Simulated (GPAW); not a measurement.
**P K ELNES/XANES of CaNi2P2 (I4/mmm) from DFT**

What does one-electron theory with a core hole give for the P K edge of CaNi2P2 (I4/mmm)?

Program: GPAW 26.7.0. Level of theory: X-ray absorption from dipole matrix elements to empty bands, plane-wave PAW LDA. Results are calculated unless marked as measured.

## (1) Set-up

The structure is tetragonal, space group I4/mmm (No. 139). The conventional cell has a = 3.889 Å, b = 3.889 Å, c = 9.311 Å, α = 90.00°, β = 90.00°, γ = 90.00°. Nearest to Ni lie 4 P at 2.27 Å and 4 Ni at 2.75 Å and 4 Ca at 3.03 Å. Nearest to Ca lie 10 P at 2.98 to 3.50 Å and 8 Ni at 3.03 Å. Nearest to P lie 4 Ni at 2.27 Å and 1 P at 2.32 Å and 5 Ca at 2.98 to 3.50 Å. Farther neighbours are not listed.

Coordinates:

```
Ni Ca P
1.0
    -1.94466    1.94466    4.65563
     1.94466   -1.94466    4.65563
     1.94466    1.94466   -4.65563
Ni Ca P
2 1 2
Direct
  0.25000 0.75000 0.50000
  0.75000 0.25000 0.50000
  0.00000 0.00000 0.00000
  0.37561 0.37561 0.00000
  0.62439 0.62439 0.00000
```

## (2) The field without a hole

The ground state comes first: it tells whether the system has a gap, which decides how the excited electron is treated.

File scf.py:

```python
import numpy as np
from ase import Atoms
from ase.parallel import parprint, paropen
from gpaw import GPAW, PW, FermiDirac, Mixer, MixerDif, setup_paths
from gpaw.test import gen
setup_paths.insert(0, '.')
gen('P', name='nch1s', xcname='LDA', corehole=(1, 0, 0), write_xml=True)
from gpaw.mpi import world
world.barrier()

atoms = Atoms('Ni2CaP2',
    cell=[[-1.94465983, 1.94465983, 4.65563127],
     [1.94465983, -1.94465983, 4.65563127],
     [1.94465983, 1.94465983, -4.65563127]],
    scaled_positions=[[0.25, 0.75, 0.5],
     [0.75, 0.25, 0.5],
     [0, 0, 0],
     [0.37561147, 0.37561147, 0],
     [0.62438853, 0.62438853, 0]],
    magmoms=[2.0, 2.0, 0.0, 0.0, 0.0],
    pbc=True)
atoms.calc = calc = GPAW(legacy_gpaw=True, mode=PW(430, force_complex_dtype=True), xc='LDA', setups={3: 'nch1s'},
    kpts={'size': (7, 7, 7), 'gamma': True}, occupations=FermiDirac(0.05),
    charge=0, mixer=MixerDif(0.05, 8, 50), maxiter=150,
    convergence={'density': 0.0001, 'eigenstates': 1e-6}, txt='scf.txt')
energy = atoms.get_potential_energy() + calc.get_reference_energy()
ef = calc.get_fermi_level()
out = dict(energy=energy, fermi=ef, forces=atoms.get_forces().tolist(), magmoms=atoms.get_magnetic_moments().tolist())
parprint(f'all-electron energy {energy:.4f} eV, Fermi level {ef:.4f} eV')
ev = np.array([[calc.get_eigenvalues(k, s) for k in range(len(calc.get_ibz_k_points()))] for s in range(calc.get_number_of_spins())])
out['homo'], out['lumo'], out['counts'] = ev[ev < ef].max(), ev[ev > ef].min(), sorted(set((ev < ef).sum((0, 2)).tolist()))
out['filled'] = (ev[:, 0] < ef).sum(1).tolist()
import json
with paropen('out.json', 'w') as f:
    json.dump(out, f)
```

Started as:

```console
OMP_NUM_THREADS=1 mpirun -n 2 gpaw python scf.py
```

Numbers of over 12 decimals in the logs are rounded to 6 here.

The log of the run:

```text
Input parameters:
  convergence: {density: 0.0001,
                eigenstates: 1e-06}
  kpts: {gamma: True,
         size: (7, 7, 7)}
  maxiter: 150
  mixer: {backend: pulay,
          beta: 0.05,
          method: difference,
          nmaxold: 8,
          weight: 50}
  mode: {ecut: 430.0,
         force_complex_dtype: True,
         name: pw}
  occupations: {fixmagmom: False,
                name: fermi-dirac,
                width: 0.05}
  setups: {3: nch1s}

Initialize ...

[... PAW data sets ...]

Reference energy: -119612.816212  # eV

Spin-polarized calculation.
Initial magnetic moment: 4.000000

[... convergence settings ...]
Symmetries present (total): 8
  [... symmetry matrices ...]

343 k-points: 7 x 7 x 7 Monkhorst-Pack grid
40 k-points in the irreducible part of the Brillouin zone
       k-points in crystal coordinates                weights
   0:     0.00000000    0.00000000    0.00000000          1/343
   1:     0.14285714   -0.14285714    0.00000000          4/343
   2:     0.14285714   -0.14285714    0.14285714          4/343
   3:     0.14285714    0.00000000    0.00000000          8/343
   4:     0.14285714    0.14285714   -0.14285714          2/343
   5:     0.28571429   -0.28571429    0.00000000          4/343
   6:     0.28571429   -0.28571429    0.14285714          8/343
   7:     0.28571429   -0.28571429    0.28571429          4/343
   8:     0.28571429   -0.14285714    0.00000000         16/343
   9:     0.28571429   -0.14285714    0.14285714          8/343
          ...
  39:     0.42857143    0.42857143    0.42857143          8/343

Wave functions: Plane wave expansion
  Cutoff energy: 430.000 eV
  Number of coefficients (min, max): 1415, 1452
  Pulay-stress correction: 0.000000 eV/Ang^3 (de/decut=0.000000)
  Using FFTW library
  Wavefunction extrapolation:
    Improved wavefunction reuse through dual PAW basis

Occupation numbers: Fermi-Dirac:
  width: 0.0500  # eV

Eigensolver
   Davidson(niter=2)

Densities:
  Coarse grid: 27*27*27 grid
  Fine grid: 54*54*54 grid
  Total Charge: 0.000000

Density mixing:
  Method: difference
  Backend: pulay
  Linear mixing parameter: 0.05
  old densities: 8
  Width of damping distribution: 1.1
  Damping of long wavelength oscillations: 50

[... Hamiltonian set-up ...]
Number of atoms: 5
Number of atomic orbitals: 37
Number of bands in calculation: 37
Number of valence electrons: 52
Bands to converge: occupied

... initialized

Initializing position-dependent things.

Density initialized from atomic densities
Creating initial wave functions:
  37 bands from LCAO basis set

       P

       P Ni
            Ni

       Ca

Atomic positions and initial magnetic moments

Positions:
   0 Ni     1.944660    0.000000    2.327816    ( 0.0000,  0.0000,  2.0000)
   1 Ni     0.000000    1.944660    2.327816    ( 0.0000,  0.0000,  2.0000)
   2 Ca     0.000000    0.000000    0.000000    ( 0.0000,  0.0000,  0.0000)
   3 P     -0.000000    0.000000    3.497417    ( 0.0000,  0.0000,  0.0000)
   4 P      0.000000   -0.000000    5.813846    ( 0.0000,  0.0000,  0.0000)

Unit cell:
           periodic     x           y           z      points  spacing
  1. axis:    yes   -1.944660    1.944660    4.655631    27     0.1329
  2. axis:    yes    1.944660   -1.944660    4.655631    27     0.1329
  3. axis:    yes    1.944660    1.944660   -4.655631    27     0.1019

  Lengths:   5.407246   5.407246   5.407246
  Angles:  137.843868 137.843868  61.142206

Effective grid spacing dv^(1/3) = 0.1529

iter:   1   -35.045475                   +4.0069
iter:   2   -35.942605   -0.24  -1.42    +1.7310
iter:   3   -35.984334   -0.86  -1.48    +0.2964
iter:   4   -35.961293   -2.16  -1.62    +0.1520
iter:   5   -36.020030   -2.50  -1.71    +0.0379
iter:   6   -36.032884   -3.39  -2.12    +0.0141
iter:   7   -36.018923c  -3.28  -2.07    -0.0091
iter:   8   -36.018510c  -4.65  -2.50    -0.0027
iter:   9   -36.017149c  -3.23  -2.52    -0.0005
iter:  10   -36.013405c  -3.56  -2.55    -0.0001
iter:  11   -36.012941c  -5.13  -2.99    -0.0000
iter:  12   -36.013112c  -5.60  -3.27    -0.0000
iter:  13   -36.012867c  -4.96  -3.11    -0.0000
iter:  14   -36.012935c  -5.77  -3.67    -0.0000
iter:  15   -36.012970c  -6.66c -3.43    -0.0000
iter:  16   -36.012831c  -5.30  -3.37    -0.0000
iter:  17   -36.012832c  -6.84c -4.46c   -0.0000

Converged after 17 iterations.

Dipole moment: (0.000000, -0.000000, 0.000000) |e|*Ang

Total magnetic moment: (0.000000, 0.000000, -0.000001)
Local magnetic moments:
   0 Ni ( 0.000000,  0.000000, -0.000001)
   1 Ni ( 0.000000,  0.000000, -0.000001)
   2 Ca ( 0.000000,  0.000000,  0.000001)
   3 P  ( 0.000000,  0.000000, -0.000000)
   4 P  ( 0.000000,  0.000000, -0.000000)

Energy contributions relative to reference atoms: (reference = -119612.816212)

Kinetic:        +27.007130
Potential:      -16.234134
External:        +0.000000
XC:             -46.162252
Entropy (-ST):   -0.010421
Local:           -0.618365
SIC:             +0.000000
--------------------------
Free energy:    -36.018043
Extrapolated:   -36.012832

Spin contamination: 0.000003 electrons
Showing only first 2 kpts
                      Up                     Down
 Kpt  Band  Eigenvalues  Occupancy  Eigenvalues  Occupancy
  0    24      7.91249    1.00000      7.91249    1.00000
  0    25      9.10946    0.00124      9.10946    0.00124
  0    26      9.30835    0.00002      9.30835    0.00002
  0    27      9.30835    0.00002      9.30835    0.00002

  1    24      8.11340    1.00000      8.11340    1.00000
  1    25      8.15342    1.00000      8.15342    1.00000
  1    26      8.73367    0.69450      8.73367    0.69451
  1    27     11.00617    0.00000     11.00617    0.00000

Fermi level: 8.77473

No gap
No difference between direct/indirect transitions

Forces in eV/Ang:
  0 Ni    0.00000   -0.00000    0.00000
  1 Ni    0.00000    0.00000    0.00000
  2 Ca    0.00000   -0.00000    0.00000
  3 P     0.00000    0.00000   -0.20339
  4 P     0.00000   -0.00000    0.20339
Scalar-relativistic atomic LDA calculation for P (Phosphorus, Z=15)
Core hole in 1s state (1s occupation: 2.0)
450 radial gridpoints.
|------------------------------------------------|
|------------------------------------------------|
[... the atom generator's iteration count ...]

Energy contributions:
-------------------------
Kinetic:     +341.479749
XC:           -21.839194
Potential:   -660.402537
-------------------------
Total:       -340.761981

state      eigenvalue         ekin         rmax
-----------------------------------------------
1s^2.0 :   -76.281580   106.327718        0.068
2s^2.0 :    -6.362337    15.621703        0.420
2p^6.0 :    -4.575935    14.804944        0.354
3s^2.0 :    -0.515028     2.181743        1.565
3p^3.0 :    -0.205646     1.462587        1.827
-----------------------------------------------
(units: Bohr and Hartree)

Generating PAW setup
Kinetic energy of the core from tauc = 333.550059
Cutoffs:
rc(s)=1.800
rc(p)=1.800
rc(d)=1.800
rc(vbar)=1.620
rc(comp)=1.800
rc(nct)=1.800

Kinetic energy of the core states: 332.728503
Charge: 0.0
Core electrons: 10.0
Valence electrons: 5.0
Pseudo-core charge: 0.181656
Shape function alpha=3.086
Pseudo-electron charge 5.454854
state    eigenvalue         norm
--------------------------------
3s(2) :    -0.515028     1.126397
*s    :     0.484972
3p(3) :    -0.205646     1.006802
*p    :     0.794354
*d    :     0.000000
--------------------------------

Diagonalizing with gridspacing h=0.050

state   all-electron     PAW
-------------------------------
3s:      -0.515028    -0.515337
3p:      -0.205646    -0.205904
*d:                    0.038554
*f:                    0.072541
-------------------------------
all-electron energy -119648.8290 eV, Fermi level 8.7747 eV
```

It took 80 s on 2 MPI ranks of Arm Neoverse V2, shared host; peak memory 0.35 GiB; 2.6 min of CPU time.

The mesh shows no gap, so the system is treated as a metal and the core electron is put at the Fermi level (neutral cell).

## (3) Supercell without a hole, the energy reference

The photon energy needs a difference of total energies, so the cell and mesh of the coming hole run are first run without a hole.

scf.py, as its differences from that of step 2:

```diff
@@ -10,15 +10,20 @@
 
-atoms = Atoms('Ni2CaP2',
+atoms = Atoms('Ni4Ca2P4',
     cell=[[-1.94465983, 1.94465983, 4.65563127],
      [1.94465983, -1.94465983, 4.65563127],
-     [1.94465983, 1.94465983, -4.65563127]],
-    scaled_positions=[[0.25, 0.75, 0.5],
-     [0.75, 0.25, 0.5],
+     [3.88931967, 3.88931967, 0]],
+    scaled_positions=[[0, 0.5, 0.25],
+     [0.5, 0, 0.75],
+     [0.5, 0, 0.25],
+     [0, 0.5, 0.75],
      [0, 0, 0],
+     [0.5, 0.5, 0.5],
      [0.37561147, 0.37561147, 0],
-     [0.62438853, 0.62438853, 0]],
-    magmoms=[2.0, 2.0, 0.0, 0.0, 0.0],
+     [0.87561147, 0.87561147, 0.5],
+     [0.62438853, 0.62438853, 0],
+     [0.12438853, 0.12438853, 0.5]],
+    magmoms=[2.0, 2.0, 2.0, 2.0, 0.0, 0.0, 0.0, 0.0, 0.0, 0.0],
     pbc=True)
-atoms.calc = calc = GPAW(legacy_gpaw=True, mode=PW(430, force_complex_dtype=True), xc='LDA', setups={3: 'nch1s'},
-    kpts={'size': (7, 7, 7), 'gamma': True}, occupations=FermiDirac(0.05),
+atoms.calc = calc = GPAW(legacy_gpaw=True, mode=PW(430, force_complex_dtype=True), xc='LDA', setups={6: 'nch1s'},
+    kpts={'size': (4, 4, 3), 'gamma': True}, occupations=FermiDirac(0.1),
     charge=0, mixer=MixerDif(0.05, 8, 50), maxiter=150,
```

The log of the run:

```text
Input parameters:
  convergence: {density: 0.0001,
                eigenstates: 1e-06}
  kpts: {gamma: True,
         size: (4, 4, 3)}
  maxiter: 150
  mixer: {backend: pulay,
          beta: 0.05,
          method: difference,
          nmaxold: 8,
          weight: 50}
  mode: {ecut: 430.0,
         force_complex_dtype: True,
         name: pw}
  occupations: {fixmagmom: False,
                name: fermi-dirac,
[...]
3s(2) :    -0.515028     1.126397
*s    :     0.484972
3p(3) :    -0.205646     1.006802
*p    :     0.794354
*d    :     0.000000
--------------------------------

Diagonalizing with gridspacing h=0.050

state   all-electron     PAW
-------------------------------
3s:      -0.515028    -0.515337
3p:      -0.205646    -0.205904
*d:                    0.038554
*f:                    0.072541
-------------------------------
all-electron energy -239297.6553 eV, Fermi level 8.7826 eV
[key lines of the parts left out:]
Converged after 16 iterations.
Dipole moment: (0.000000, 0.000000, 0.000000) |e|*Ang
Free energy:    -72.090855
Fermi level: 8.78258
```

The job ended after 77 s (2 MPI ranks; peak memory 0.37 GiB; 2.6 min of CPU time).

Reference energy: -239297.655 eV with the cores included.

[end of part 1 of 3]

[Banner, clock and machine lines of the logs are left out without a mark of their own.]

[Logs are printed without paths, hosts, clocks, repeated set-up lines and the standing remarks that a program may print on its own settings, such as how far it seeks lower states.]

[Hosts, paths, dates, database ids (printed as entryN), source tags and the programs' standing remarks are cut or masked in the printed files.]

[Lists of maxima count a maximum above −3 eV only where it reaches 4 % of the highest in the window and stands out from its surroundings by 2 % of it (1.5 % where it reaches 55 %); shoulders and weaker maxima are passed over, and of the rest the first, up to two pre-edge ones and the few strongest are named.]
